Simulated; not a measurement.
# Charge state 0 of Sr_Al in SrAl2S4 (Cccm), part 2 of 2

One charge state (0) of a antisite in SrAl2S4 (Cccm), run in a cell of 56 host atoms with 1 Al taken out and 1 Sr put in.

Plane-wave PAW DFT, PBEsol; relaxation and single points of a defect supercell.

So far: Starting point; Relaxation, PBEsol.

### Step 3. Single point

Level of this step: plane-wave PAW DFT, PBEsol; single point of a neutral defect supercell on the structure relaxed with PBEsol.

Defect states can disperse in a cell of this size, so the energy is taken again at a 2×2×2 shifted mesh, on the relaxed structure. This run also reports how far each state near the gap is spread, and the spin density at the nuclei.

The sampling is now a 2×2×2 shifted mesh.

Contents of q0_M1.point/input.yaml:

```yaml
crystal:
  checkpoint: "../q0_M1.relax.run"
  host: checkpoint
basis:
  ecutwfc: 420
  xc_grid: 2
hamiltonian:
  xc: pbesol
kpoints:
  mp_grid: { grid: [2, 2, 2], shift: [0.5, 0.5, 0.5] }
magnetization:
  spin_polarized: true
  initial_magnetization: 1
  spin_locking: { lock_magnetization: hard }
scf:
  occupations: { method: fermi_dirac, width: 0.01 }
  max_iter: 60
output:
  forces: true
  eigenvalues: true
  charged_corrections:
    epsilon: [5.15, 4.65, 4.64]
    static_epsilon: [9.32, 8.46, 7.92]
    defect_position: [0.618609, 0.381391, 0.619814]
  eigenstates: { localisation: true }
  populations: true
  efg: {}
  band_densities: [{ bands: [v1, v1] }, { bands: [c1, c1] }]
  write_density: true
  write_potential: true
  volumetric_format: npy
checkpoint:
  read: "../q0_M1.relax.run"
  write: "../q0_M1.point.run"
  compress: false
  write_wavefunctions: false
  write_every: 100000
```

Command:

```bash
> dft run input.yaml --threads 4 --pin off --max-ram 7536MiB --backend cpu --events-out ev --progress --plain --runs-dir out
```

Numbers of over 12 decimals in the logs are rounded to 6 here.

The program printed:

```text
[...]
crystal.checkpoint: the structure is that of <dir>, a `relax` run, at its step 10: its result, under pbesol at a charge of 0 e; 56 atoms read, 0 with a starting moment; crystal.structure_sha256 for this input is
Sr: output.efg is read without spin–orbit coupling, which moves field gradients at and beside such atoms by some per cent and up to a factor of two; PAW files take it under magnetization.noncollinear and magnetization.spin_orbit
[...]
Crystal: 56 atoms, lattice volume = 1277.713 Å³
Basis set: ecut = 420 eV, 24919 PW (Γ), exchange–correlation on 200×162×160 points (8 copies of the dense FFT grid, shifted against one another)
Bands: 220, of which v1, the nominal top of the filled ones, is band 164 counted from 1 (163 counted from 0)
Symmetry: 1 space group operations
[...]
k-points: 4 of 8 (time reversal used)
[...]
Stability of the state it starts from, as read at its close in the collinear treatment: not read negative (Ritz values of 1 − χ₀K, real part plus size of imaginary part, from 1.0 to 1.2, by its mixing steps under no symmetry); [...]
Starting moments: Σ|m| = 1 μB on 56 of 56 sites; this step starts from the density that it was given
[...]
iter 1 solved again at ethr=7.16e-7 eV; its pass at ethr=3.10e-3 eV (dr2=2.34e-3 eV) is discarded
[...]
SCF iter   7: F=-67696.080361 eV  HF=-67696.080361 eV  |F-HF|=2.58e-8  |Δ(HF+E_count)|=   1.65e-7  Δρ=3.65e-7 (↑3.65e-7 ↓3.51e-7)  dr2=1.40e-8  dr2_m=2.04e-10  M=1.000 μB ∫|m|=1.071 μB  ethr=2.52e-11  ⟨swp⟩=8.5  Hψ=10836  notcnv=0
SCF 1 converged in 7 iterations: F = -67696.080361 eV  dr2 = 1.40e-8
[...]
SCF converged after 7 iterations
[...]
Magnetization: 1.0000 μB (164.0000 up, 163.0000 down)
Absolute magnetization: 1.0687 μB (∫|ρ↑−ρ↓|, with the PAW one-centre terms)
[...]
Per-site moments (μB) at R_I (Å): [(6.825212664578058e-5, 1.253279), (-6.806708168324179e-5, 1.245634), (0.000487782, 1.221879), [... 53 left out ...]
Free energy (F): -67696.080361 eV
[...]
Internal energy: -67696.080361 eV  (E = F + TS)
E sigma→0 (E₀):  -67696.080361 eV
Fermi energy:    5.025151 (↑ 6.639530, ↓ 4.989791) eV
[...]
--- Forces (eV/Å), atoms counted from 1 ---
  atom   1  Sr     0.00204765    -0.00830383    -0.00707537
  atom   2  Sr     0.00496626    -0.00224306    -0.01087479
  [... 1 atom left out ...]
  atom   4  Sr     0.00218453     0.00337184    -0.00388455
  [... 3 atoms left out ...]
  atom   8  Sr     0.00266210     0.00235968     0.00289278
  [... 3 atoms left out ...]
  atom  12  Sr    -0.01029643     0.01103411    -0.00448801
  [... 1 atom left out ...]
  atom  14  Al    -0.01899325    -0.02331134    -0.01320492
  atom  15  Al     0.00580353     0.01464710     0.01788833
  [... 10 atoms left out ...]
  atom  26  S     -0.00961743    -0.00453581     0.00177923
  [... 1 atom left out ...]
  atom  28  S      0.00032956    -0.04108760    -0.00401385
  [... 2 atoms left out ...]
  atom  31  S      0.02727996    -0.00600960     0.00477911
  [... 16 atoms left out ...]
  atom  48  S      0.00810395     0.00297975     0.01774306
  [... 5 atoms left out ...]
  atom  54  S     -0.00130695    -0.00691957     0.00803450
  [... 2 atoms left out ...]
  max |Σ_I F_I| component: 5.20e-5 eV/Å
--- PAW observables at the nuclei: V_zz in 10²¹ V/m², potentials from the cell's mean, atoms counted from 1 ---
  [... 6 lines on atoms farther from the defect left out ...]
  atom   4  Sr V_zz =    +2.658965   η = 0.9503   by run symmetry: allowed
            electrostatic potential = -5506.517636 V   contact ρ = 400380.741164 e/Å³   contact ρ_s (e/Å³): all electrons -0.021655, valence -0.021522
  [... 6 lines on atoms farther from the defect left out ...]
  atom   8  Sr V_zz =    +2.870934   η = 0.7234   by run symmetry: allowed
[...]
atom  12  Sr V_zz =    -4.948125   η = 0.3534   by run symmetry: allowed
[...]
atom  14  Al V_zz =    +1.929064   η = 0.6205   by run symmetry: allowed
[...]
atom  15  Al V_zz =    -2.472426   η = 0.6045   by run symmetry: allowed
[...]
atom  26  S  V_zz =    -5.313750   η = 0.5095   by run symmetry: allowed
[...]
atom  28  S  V_zz =    +7.125497   η = 0.0940   by run symmetry: allowed
[...]
atom  31  S  V_zz =   +10.848946   η = 0.5198   by run symmetry: allowed
[...]
atom  48  S  V_zz =    +4.363106   η = 0.0521   by run symmetry: allowed
[...]
atom  54  S  V_zz =    +6.284479   η = 0.6024   by run symmetry: allowed
[...]
--- Band table (eV; the first three rows and the last of 8) ---
[...]
[... further k-points left out ...]
--- Löwdin populations: 56 sites ---
  site symbol       q [e]    m [muB]
     0     Sr      8.3197    -0.0001
     1     Sr      8.3316    -0.0000
  [... 1 atom left out ...]
     3     Sr      8.3385    -0.0001
  [... 3 atoms left out ...]
     7     Sr      8.3345     0.0002
  [... 3 atoms left out ...]
    11     Sr      8.3223     0.0117
  [... 1 atom left out ...]
    13     Al      2.5548    -0.0019
    14     Al      2.5160    -0.0059
  [... 10 atoms left out ...]
    25      S      6.6496     0.0010
  [... 1 atom left out ...]
    27      S      6.8015     0.0310
  [... 2 atoms left out ...]
    30      S      6.6653     0.4143
  [... 16 atoms left out ...]
    47      S      6.7717     0.1417
  [... 5 atoms left out ...]
    53      S      6.8320     0.0079
  [... 2 atoms left out ...]
  spilling = 0.012847 (of n_electrons = 327.000000)
--- Band densities, each state counted as filled ---
  window                                       electrons  max residual (eV)  cut levels
  bands: [v1, v1]                    1.000000 + 1.000000             1.7e-4           0
  bands: [c1, c1]                    1.000000 + 1.000000             4.5e-4           0
```

Elapsed: 3 min, on 4 threads of Arm Neoverse V2, shared host; peak memory 5.4 GiB; 11 min of CPU time.

The column dr2 measures how far the density is from self-consistency, as an energy; F and HF (Harris–Foulkes) agree once it is small.

Under PBEsol at a 2×2×2 shifted mesh the largest force component on this structure is 0.05 eV/Å.

From eigenstates.tsv, first k-point; energies on the run's zero. The participation number counts the atoms that a state is spread over, of 56; bands count from 0.

| spin | band | energy (eV) | occupation | participation | largest share on | share |
| --- | --- | --- | --- | --- | --- | --- |
| down | 157 | 4.398 | 1.00 | 28.8 | S45 | 0.07 |
| down | 158 | 4.439 | 1.00 | 27.2 | S33 | 0.06 |
| down | 159 | 4.458 | 1.00 | 27.0 | S48 | 0.10 |
| down | 160 | 4.519 | 1.00 | 16.5 | S54 | 0.19 |
| down | 161 | 4.696 | 1.00 | 10.5 | S48 | 0.19 |
| down | 162 | 4.780 | 1.00 | 7.9 | S54 | 0.29 |
| down | 163 | 5.199 | 0.00 | 5.6 | S31 | 0.35 |
| down | 164 | 8.425 | 0.00 | 28.9 | Sr2 | 0.09 |
| down | 165 | 8.584 | 0.00 | 38.4 | Sr6 | 0.07 |
| down | 166 | 8.654 | 0.00 | 42.5 | Al21 | 0.04 |
| down | 167 | 8.748 | 0.00 | 49.7 | Sr5 | 0.04 |
| up | 158 | 4.397 | 1.00 | 26.0 | S48 | 0.11 |
| up | 159 | 4.446 | 1.00 | 23.5 | S41 | 0.07 |
| up | 160 | 4.482 | 1.00 | 18.7 | S54 | 0.18 |
| up | 161 | 4.618 | 1.00 | 12.3 | S28 | 0.19 |
| up | 162 | 4.744 | 1.00 | 7.8 | S54 | 0.31 |
| up | 163 | 4.840 | 1.00 | 8.9 | S48 | 0.21 |
| up | 164 | 8.418 | 0.00 | 28.7 | Sr2 | 0.09 |
| up | 165 | 8.575 | 0.00 | 38.0 | Sr6 | 0.06 |
| up | 166 | 8.648 | 0.00 | 43.0 | Al21 | 0.04 |
| up | 167 | 8.739 | 0.00 | 50.2 | Sr5 | 0.03 |
| up | 168 | 8.803 | 0.00 | 47.9 | Sr1 | 0.04 |

Under PBEsol at the first k-point of a 2×2×2 shifted mesh, the highest filled state is spin up, spread over 9 of 56 atoms, and the lowest empty one, 0.36 eV above it, is spin down, spread over 6 of 56 atoms.

Valence electrons by atom (Löwdin), nearest atoms first, with the excess over far atoms of the same element, which can also hold differences between inequivalent host sites (the log counts sites from 0):

| atom | distance from the centre (Å) | electrons | excess |
| --- | --- | --- | --- |
| Sr12 | 0.76 | 8.322 | 0.002 |
| S28 | 2.29 | 6.801 | 0.248 |
| S54 | 2.46 | 6.832 | 0.279 |
| S48 | 2.76 | 6.772 | 0.218 |
| S31 | 2.94 | 6.665 | 0.112 |
| Al14 | 3.04 | 2.555 | 0.104 |
| Al15 | 3.11 | 2.516 | 0.065 |
| Sr8 | 3.61 | 8.335 | 0.014 |

The largest moments in the atoms' spheres: S31 0.26, S27 0.13, S48 0.08, S32 0.03, Al16 0.02, Sr12 0.02 μB.

Isotropic hyperfine couplings from the contact spin densities (Fermi contact term with core polarisation, no dipolar part), the largest:

| atom | isotope | distance from the centre (Å) | contact spin density (e/Å³) | A (MHz) |
| --- | --- | --- | --- | --- |
| S27 | 33S | 5.58 | 1.72 | 87.7 |
| Al16 | 27Al | 5.34 | 0.342 | 59.1 |
| S31 | 33S | 2.94 | 0.788 | 40.1 |
| Al15 | 27Al | 3.11 | -0.0499 | -8.6 |
| S42 | 33S | 5.79 | 0.131 | 6.7 |
| Al18 | 27Al | 5.11 | 0.0378 | 6.5 |
| S48 | 33S | 2.76 | 0.0828 | 4.2 |
| Al24 | 27Al | 5.98 | 0.00825 | 1.4 |
| Sr7 | 87Sr | 4.86 | -0.0489 | 1.4 |
| Sr3 | 87Sr | 4.84 | -0.0481 | 1.4 |

Spin density in the ab plane at fractional z = 0.620, through the centre, with atoms of Sr and Al and S within 0.45 Å of it.

Values in units of 1e-2 e/Å³, 13 rows by 16 columns, each cell a mean:
```
0.0 0.0 0.0 0.0 0.0 0.0 0.0 0.0 0.0 0.0 0.0 0.0 0.0 0.0 0.0 0.0
0.0 0.0 0.0 0.0 0.0 0.0 0.0 0.0 0.0 0.0 0.0 0.0 0.0 0.0 0.0 0.0
0.0 0.0 0.0 0.0 0.0 0.0 0.0 0.0 0.0 0.0 0.0 0.0 0.0 0.0 0.0 0.0
0.0 0.0 0.0 0.0 0.0 0.0 0.0 0.0 0.0 0.1 0.0 0.0 0.0 0.1 0.0 0.0
0.0 0.0 0.0 0.0 0.0 0.0 0.0 0.0 0.3 0.4 0.1 0.0 0.2 0.1 0.0 0.0
0.0 0.0 0.0 0.0 0.0 0.0 0.0 0.0 0.1 1.4 1.0 0.0 0.0 0.1 0.0 0.0
0.0 0.0 0.0 0.0 0.0 0.0 0.0 0.0 0.7 1.3 0.7 0.3 0.0 0.0 0.0 0.0
0.0 0.0 0.0 0.0 0.0 0.0 0.0 0.0 0.2 0.9 0.1 0.1 0.0 0.0 0.0 0.0
0.0 0.0 0.0 0.0 0.0 0.0 0.0 0.0 0.0 0.1 0.0 0.0 0.0 0.0 0.0 0.0
0.0 0.0 0.0 0.0 0.0 0.0 0.0 0.0 0.0 0.0 0.0 0.2 0.1 0.2 0.0 0.0
0.1 0.0 0.0 0.0 0.0 0.0 0.0 0.0 0.0 0.0 0.0 0.1 0.2 1.0 0.3 0.0
0.1 0.5 0.0 0.0 0.0 0.0 0.0 0.0 0.1 0.2 0.1 0.0 0.0 0.3 0.4 0.1
0.0 0.3 0.1 0.0 0.0 0.0 0.0 0.0 0.0 0.1 0.1 0.0 0.0 0.0 0.0 0.0
```
Columns run along a (14.7 Å), rows up along b (12.0 Å). Atoms in or near the plane, at fractional coordinates: Sr at (0.36, 0.89), Sr at (0.87, 0.38), Al at (0.12, 0.88), Sr at (0.60, 0.43), Al at (0.13, 0.37), Al at (0.62, 0.87), S at (0.33, 0.67), S at (0.83, 0.18), S at (0.34, 0.16), S at (0.84, 0.66), S at (0.09, 0.08), S at (0.08, 0.58), S at (0.58, 0.08).

Valence density in the ab plane at fractional z = 0.620, through the centre, with atoms of Sr and Al and S within 0.45 Å of it. It is the smooth field of the valence electrons, not physical close to the nuclei.

Ten even steps from '0' (0.0 e/Å³) to '9' (2.6 e/Å³), each cell a mean:
```
00001221100023320000000011211000000000000
00000010000026985100000000010000000000000
00000000000015989620000000000000000000000
00000000000001489941000000000000000000000
00000000111100024531000000000110000000000
00000000123321000110000000001122110000000
00000000013433200000000000000124432000000
01110000002333320000001110000013433210000
01233100000234431000001122100001344320000
01244320000012221000000122210000123321000
00134432000000000000111112211000001110000
00012332100000000000245311111000000000000
00001221100000000000159972000000123200000
00000011000000000000027996200000258852000
00000000000000000000001466310000149887300
00000000000000000000000012100000014889610
00000000111000000000000000000111000257520
00000000122210000000000000000123211001110
00000000013432100000000000000124433100000
01110000002343310000011110000013333310000
01333100000234421000012332100001334320000
01344321000012321000002344310000012210000
00134432000000110000001233431000000000000
00013332100000000000000123331000000000000
```
Columns run along a (14.7 Å), rows up along b (12.0 Å). Atoms in or near the plane, at fractional coordinates: Sr at (0.36, 0.89), Sr at (0.87, 0.38), Al at (0.12, 0.88), Sr at (0.60, 0.43), Al at (0.13, 0.37), Al at (0.62, 0.87), S at (0.33, 0.67), S at (0.83, 0.18), S at (0.34, 0.16), S at (0.84, 0.66), S at (0.09, 0.08), S at (0.08, 0.58), S at (0.58, 0.08).

Electrostatic potential energy in the ab plane at fractional z = 0.620, through the centre, with atoms of Sr and Al and S within 0.45 Å of it. With pseudopotentials it is smooth inside the atoms' cores, unlike the true potential.

Values in eV, 13 rows by 16 columns, each cell a mean:
```
  0  -8  -1   7   0 -25  -8   7   5  -6  -1   8  10  10  10  10
  6  -6  -6   4   5 -27 -37  -3   6  -7  -6   2  10  10  10  10
 10   3  -7  -1   4   2 -19  -7   7   4  -7  -4   7  10  10  10
  9   9   8   4 -24 -10   6   5   8   9   8   3 -18  -4  10  10
  5  -7   6   9  -8 -26   2   8   8   1   6   9 -10 -26   4  10
  7 -21 -18   9   9   4   5   4   1   2   0   8   8   1   6  10
  6  -2  -7   7  10  10   9   3 -26 -19   5   8   2  -3   6   9
  5  -9  -6   6  10  10  10   8 -11 -37  -7   8  -1 -37 -22   5
  7  -2  -7  -3   9  10  10  10   7  -1   0   7   7 -17 -38  -7
  7   8   1  -1  -2   8  10  10  10   9   8   5  -9   2  -4  -1
  6   6   9   7 -20 -18   8  10   7   5  10   8 -21 -21   7   8
  4 -23  -5   9   4 -13   4  10   3 -25  -5  10   5 -10   5  10
  6 -10 -20   6   5   4   8   9   7 -10 -18   8  10  10  10  10
```
Columns run along a (14.7 Å; values clipped at the 3rd and 97th percentile), rows up along b (12.0 Å). Atoms in or near the plane, at fractional coordinates: Sr at (0.36, 0.89), Sr at (0.87, 0.38), Al at (0.12, 0.88), Sr at (0.60, 0.43), Al at (0.13, 0.37), Al at (0.62, 0.87), S at (0.33, 0.67), S at (0.83, 0.18), S at (0.34, 0.16), S at (0.84, 0.66), S at (0.09, 0.08), S at (0.08, 0.58), S at (0.58, 0.08).

From the caveats of place-levels on the PBEsol run of this state at a 2×2×2 shifted mesh, each cut to its opening words:

- charge 0 (1 μB): its displacements don't fall off away from the defect: farther atoms stand 0.038 Å off the host's places

### Step 4. What came out

| Quantity | Value |
| --- | --- |
| charge | 0 |
| total moment | 1.00 μB, locked in the input |
| energy gained in the first finished relaxation of this state as set up | 5.13 eV, from the randomly displaced start |
| largest displacement from the ideal sites | 0.77 Å |
| neighbours of Sr12 | S 2.66, S 2.69, S 2.81, S 2.91, S 3.04, Al 3.17 Å |
| move of Sr12 off its site | 0.76 Å |
| highest filled state at the first k-point | spin up, spread over 9 of 56 atoms |
| lowest empty state at the first k-point | 0.36 eV above it, spin down, spread over 6 of 56 atoms |
| largest moment in an atom's sphere | 0.26 μB on S31 |
| largest contact hyperfine coupling | 88 MHz (33S, S27) |

What this shows: At charge 0 the cell relaxes by 5.13 eV from its start (a figure that depends in part on that start) in its first finished relaxation; after the last one (PBEsol) atoms stand up to 0.77 Å from the ideal sites; at the first k-point the highest filled state is spread over 9 of 56 atoms and the lowest empty one lies 0.36 eV above it. place-levels (PBEsol) holds charge 0 at 1 μB, and puts (0/−1) at 0.72 eV above the valence top, with a gap of 3.80 eV. The energy fell by 5.130 eV from the randomly displaced start; against the sites as typed, S31 ends farthest off, by 0.77 Å, once the mean shift is taken out. Sr12 ends 0.76 Å from where it was put, so the defect's name tells the start alone. Limits: PBEsol makes the gap too small and tends to spread out bound carriers.

[Logs are printed without paths, hosts, clocks, repeated set-up lines and the standing remarks that a program may print on its own settings, such as how far it seeks lower states.]

[Hosts, paths, dates, database ids (printed as entryN), source tags and the programs' standing remarks are cut or masked in the printed files.]

[A defect's name tells the site on which it was built; relaxed atoms can leave that site.]

[For some hosts the program warned that the k-mesh of the response run may be too coarse for force constants and the static dielectric constant; such warnings are not shown here.]
